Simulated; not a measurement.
# Optical response of AlP, part 2 of 2

Aim: the dielectric function of AlP, and the optical constants that follow from it. The cell comes from an older database entry, whose edges can differ from later determinations, mostly by under a per cent.

DFT, PBE, plane-wave PAW, default files, scalar-relativistic, independent-particle optical response without local fields.

So far. Step 2 (Ground state and bands): There is a gap, 1.57 eV on the path, so no carriers' term is needed. The cell is left with a pressure of 2.8 GPa, as it stands unrelaxed at this level.

The database entry behind the starting cell differs from later determinations by our own check (0.1 to 0.3 % short, probably kX units), so it need not match the best structure at ambient conditions.

### 3. Spectrum (continued)

At chosen wavelengths:

| wavelength (nm) | n | k | R (%) | 1/α |
| --- | --- | --- | --- | --- |
| 1064 | 3.03 | 0.000 | 25.4 | over 1 mm |
| 800 | 3.10 | 0.000 | 26.2 | over 1 mm |
| 633 | 3.20 | 0.000 | 27.4 | over 1 mm |
| 450 | 3.56 | 0.000 | 31.5 | over 1 mm |
| 365 | 4.32 | 0.024 | 39.0 | 1.2 µm |
| 308 | 5.28 | 1.652 | 49.9 | 15 nm |
| 193 | 1.32 | 2.846 | 60.9 | 5.4 nm |

Rows near the edge hang on the gap, which this functional as a rule makes too small, and phonon-assisted absorption is left out.

Through 1 µm of it, D65 light comes out colourless, dimmed by reflection (x = 0.319, y = 0.336; 55 % transmitted).

The f-sum over the summed bands holds 7.1 of the cell's 8 electrons outside the frozen cores. Up to 20 eV the strength has a mean oscillator energy of 5.5 eV, close to the main peak.

### 4. Static response with local fields

Perturbation theory gives the static response with local fields and the functional's kernel, and it needs no empty bands.

This step: DFT, PBE, plane-wave PAW, default files, scalar-relativistic, static field response by perturbation theory with local fields.

Contents of input.yaml:

```yaml
crystal:
  lattice:
    - [0.0, 2.7255, 2.7255]
    - [2.7255, 0.0, 2.7255]
    - [2.7255, 2.7255, 0.0]
  atoms:
    - { symbol: P, position: [0.75, 0.75, 0.75] }
    - { symbol: Al, position: [0.0, 0.0, 0.0] }
kpoints:
  mp_grid: { grid: [7, 7, 7] }
scf:
  occupations: { method: fixed }
hamiltonian:
  xc: pbe
  pseudopotentials: { kind: paw }
dielectric: {}
```

Command:

```
dft run input.yaml --threads 4 --pin off --max-ram 8192MiB --backend cpu --events-out ev --progress --plain --runs-dir out
```

Numbers of over 12 decimals in the logs are rounded to 6 here.

What it wrote:

```text
[...]
Crystal: 2 atoms, lattice volume = 40.492 Å³
Basis set: ecut = 420 eV, 749 PW (Γ), exchange–correlation on 54×54×54 points (8 copies of the dense FFT grid, shifted against one another)
Bands: 8, of which v1, the nominal top of the filled ones, is band 4 counted from 1 (3 counted from 0)
Symmetry: 24 space group operations
k-points: 64 of 343 (irreducible under 4 space group operations, time reversal used)
[...]
SCF iter   1: F=—  HF=-1294.430879 eV  |F-HF|=—  |Δ(HF+E_count)|=         —  Δρ=1.16e-3  dr2=8.80e-4  ethr=1.77e-3  ⟨swp⟩=5.2  Hψ=3750  notcnv=0  defer=118
[...]
SCF iter   7: F=-1294.430775 eV  HF=-1294.430775 eV  |F-HF|=3.41e-12  |Δ(HF+E_count)|=  7.75e-11  Δρ=1.16e-7  dr2=6.88e-12  ethr=1.25e-12  ⟨swp⟩=4.8  Hψ=3509  notcnv=0
SCF 1 converged in 7 iterations: F = -1294.430775 eV  dr2 = 6.88e-12
[...]
DFPT response loops at Γ: preconditioner auto → none (the input reference at scf.mixing.eps_inf says where Resta's filter doesn't serve); β = 0.50; Broyden in place of MSR1
── the response to a field inside a basis, on 8×8×8 k-points: an SCF that follows is theirs, and a resumed run solves both again ──
Bands: 5, of which v1, the nominal top of the filled ones, is band 4 counted from 1 (3 counted from 0)
k-points: 60 of 512 (irreducible under 6 space group operations, time reversal used)
[...]
Eigensolver: Dense (60 Hₖ)
SCF iter   1: F=—  HF=-1294.433293 eV  |F-HF|=—  |Δ(HF+E_count)|=         —  Δρ=1.01e-4  dr2=6.58e-6  ethr=1.00e-1
[...]
SCF iter   3: F=-1294.433292 eV  HF=-1294.433292 eV  |F-HF|=5.00e-8  |Δ(HF+E_count)|=   1.60e-7  Δρ=1.58e-5  dr2=5.98e-8  ethr=4.22e-9
SCF 1 converged in 3 iterations: F = -1294.433292 eV  dr2 = 5.98e-8
[...]
SCF converged after 7 iterations
Free energy (F): -1294.430775 eV
[...]
Internal energy: -1294.430775 eV  (E = F + TS)
E sigma→0 (E₀):  -1294.430775 eV
Fermi energy:    5.093891 eV
[...]
--- Band table (eV; the first three rows and the last of 64) ---
[...]
--- Dielectric response (ions clamped): 3 representative field directions + reference, inside a basis on a mesh of 512 k-points (Σ response iterations 12) ---
  ε∞ (high-frequency dielectric tensor):
        8.073126     0.000000     0.000000
        0.000000     8.073126     0.000000
        0.000000     0.000000     8.073126
  Born effective charges Z* (e; rows j = field, columns β = displacement):
    site 0:
        -2.22675    0.00000    0.00000
         0.00000   -2.22675   -0.00000
         0.00000   -0.00000   -2.22675
    site 1:
         2.22675   -0.00000   -0.00000
        -0.00000    2.22675    0.00000
        -0.00000    0.00000    2.22675
  Z* charge neutrality: 3.833e-4 e pre-enforcement
  solved inside a basis spanned on kpoints, on 8×8×8 k-points, its susceptibility summed on 12×12×12: ε∞ is read to err by 2.2e-2, Z* by 7.5e-3 e (field_mesh: kpoints solves on kpoints); Z* is corrected for what the basis lacks
```

It took 4 s on 4 threads of Intel Xeon Platinum 8375C at 2.90GHz (Ice Lake), shared host; peak memory 0.45 GiB; 14 s of CPU time.

Read-outs, printed or worked out from the files:

| Property | Result |
| --- | --- |
| electronic dielectric constant ε∞, mean over x, y and z (by symmetry where fewer were run) | 8.073 |

ε∞ with local fields:

```
8.07 0.00 0.00
0.00 8.07 0.00
0.00 0.00 8.07
```

Diagonal elements. Born, by row:

| atom | Z*xx (e) | Z*yy (e) | Z*zz (e) |
| --- | --- | --- | --- |
| P1 | -2.227 | -2.227 | -2.227 |
| Al2 | 2.227 | 2.227 | 2.227 |

Mean Born charges are P -2.23 and Al +2.23, against formal valences of -3 and +3. They fall short of the ionic values, as in covalent bonds.

### 5. Summary of results

```yaml
gap_on_the_path: 1.57 eV
least_direct_gap_on_the_path: 3.35 eV
electronic_dielectric_constant_eps_infinity_mean_over_x_y_and_z_by_symmetry_where_fewer_were_run_independent_particles: 8.70
absorption_onset_first_axis_alpha_over_1e4_cm_minus1_or_the_direct_gap_if_that_lies_higher: 3.41 eV
main_peak_of_im_epsilon_first_axis: 4.54 eV
centre_of_weight_of_the_strongest_loss_peak_in_the_window_first_axis: 17.0 eV
photocurrent_from_vertical_transitions_in_a_film_500_nm_thick_on_a_perfect_mirror_two_passes_am1p5g_no_front_reflection_all_carriers_collected: 0.601 mA/cm²
electronic_dielectric_constant_eps_infinity_mean_over_x_y_and_z_by_symmetry_where_fewer_were_run_static_response_with_local_fields: 8.07
```

What this shows: At this level (PBE, independent particles) AlP has ε∞ = 8.70 (8.07 with local fields) and n = 2.99 at 1550 nm; absorption sets in near 3.4 eV, and Im ε peaks at 4.5 eV. The gap is indirect (1.57 eV), so absorption without phonons can begin only at the direct gap of 3.35 eV. The absorption coefficient passes 10⁴ cm⁻¹ at 3.41 eV, in the ultraviolet, so the visible is passed, but for phonon-assisted absorption over the indirect gap, which is left out. The strongest loss structure up to 20 eV has its centre of weight at 17.0 eV; a free-electron gas of the 7.1 electrons in the f-sum would put its plasmon at 15.5 eV. Distinct maxima of Im ε, read by a parabola through the highest points, lie at 4.54 eV (40) and 5.54 eV (19). The f-sum over the summed bands holds 7.1 of the cell's 8 electrons outside the frozen cores. Up to 20 eV the strength has a mean oscillator energy of 5.5 eV, close to the main peak. Through 1 µm of it, D65 light comes out colourless, dimmed by reflection (x = 0.319, y = 0.336; 55 % transmitted). With local fields and the functional's kernel the static response is 8.07 against 8.70 for independent particles (-7 %). In the base spectrum excitons and phonon-assisted transitions are missing, and so are local fields; PBE gaps are as a rule too small, which pulls the onset down and ε∞ up. In the base run ε includes the program's bounded estimate of what the bands above those summed add.

[Logs are printed without paths, hosts, clocks, repeated set-up lines and the standing remarks that a program may print on its own settings, such as how far it seeks lower states.]

[Hosts, paths, dates, database ids (printed as entryN), source tags and the programs' standing remarks are cut or masked in the printed files.]
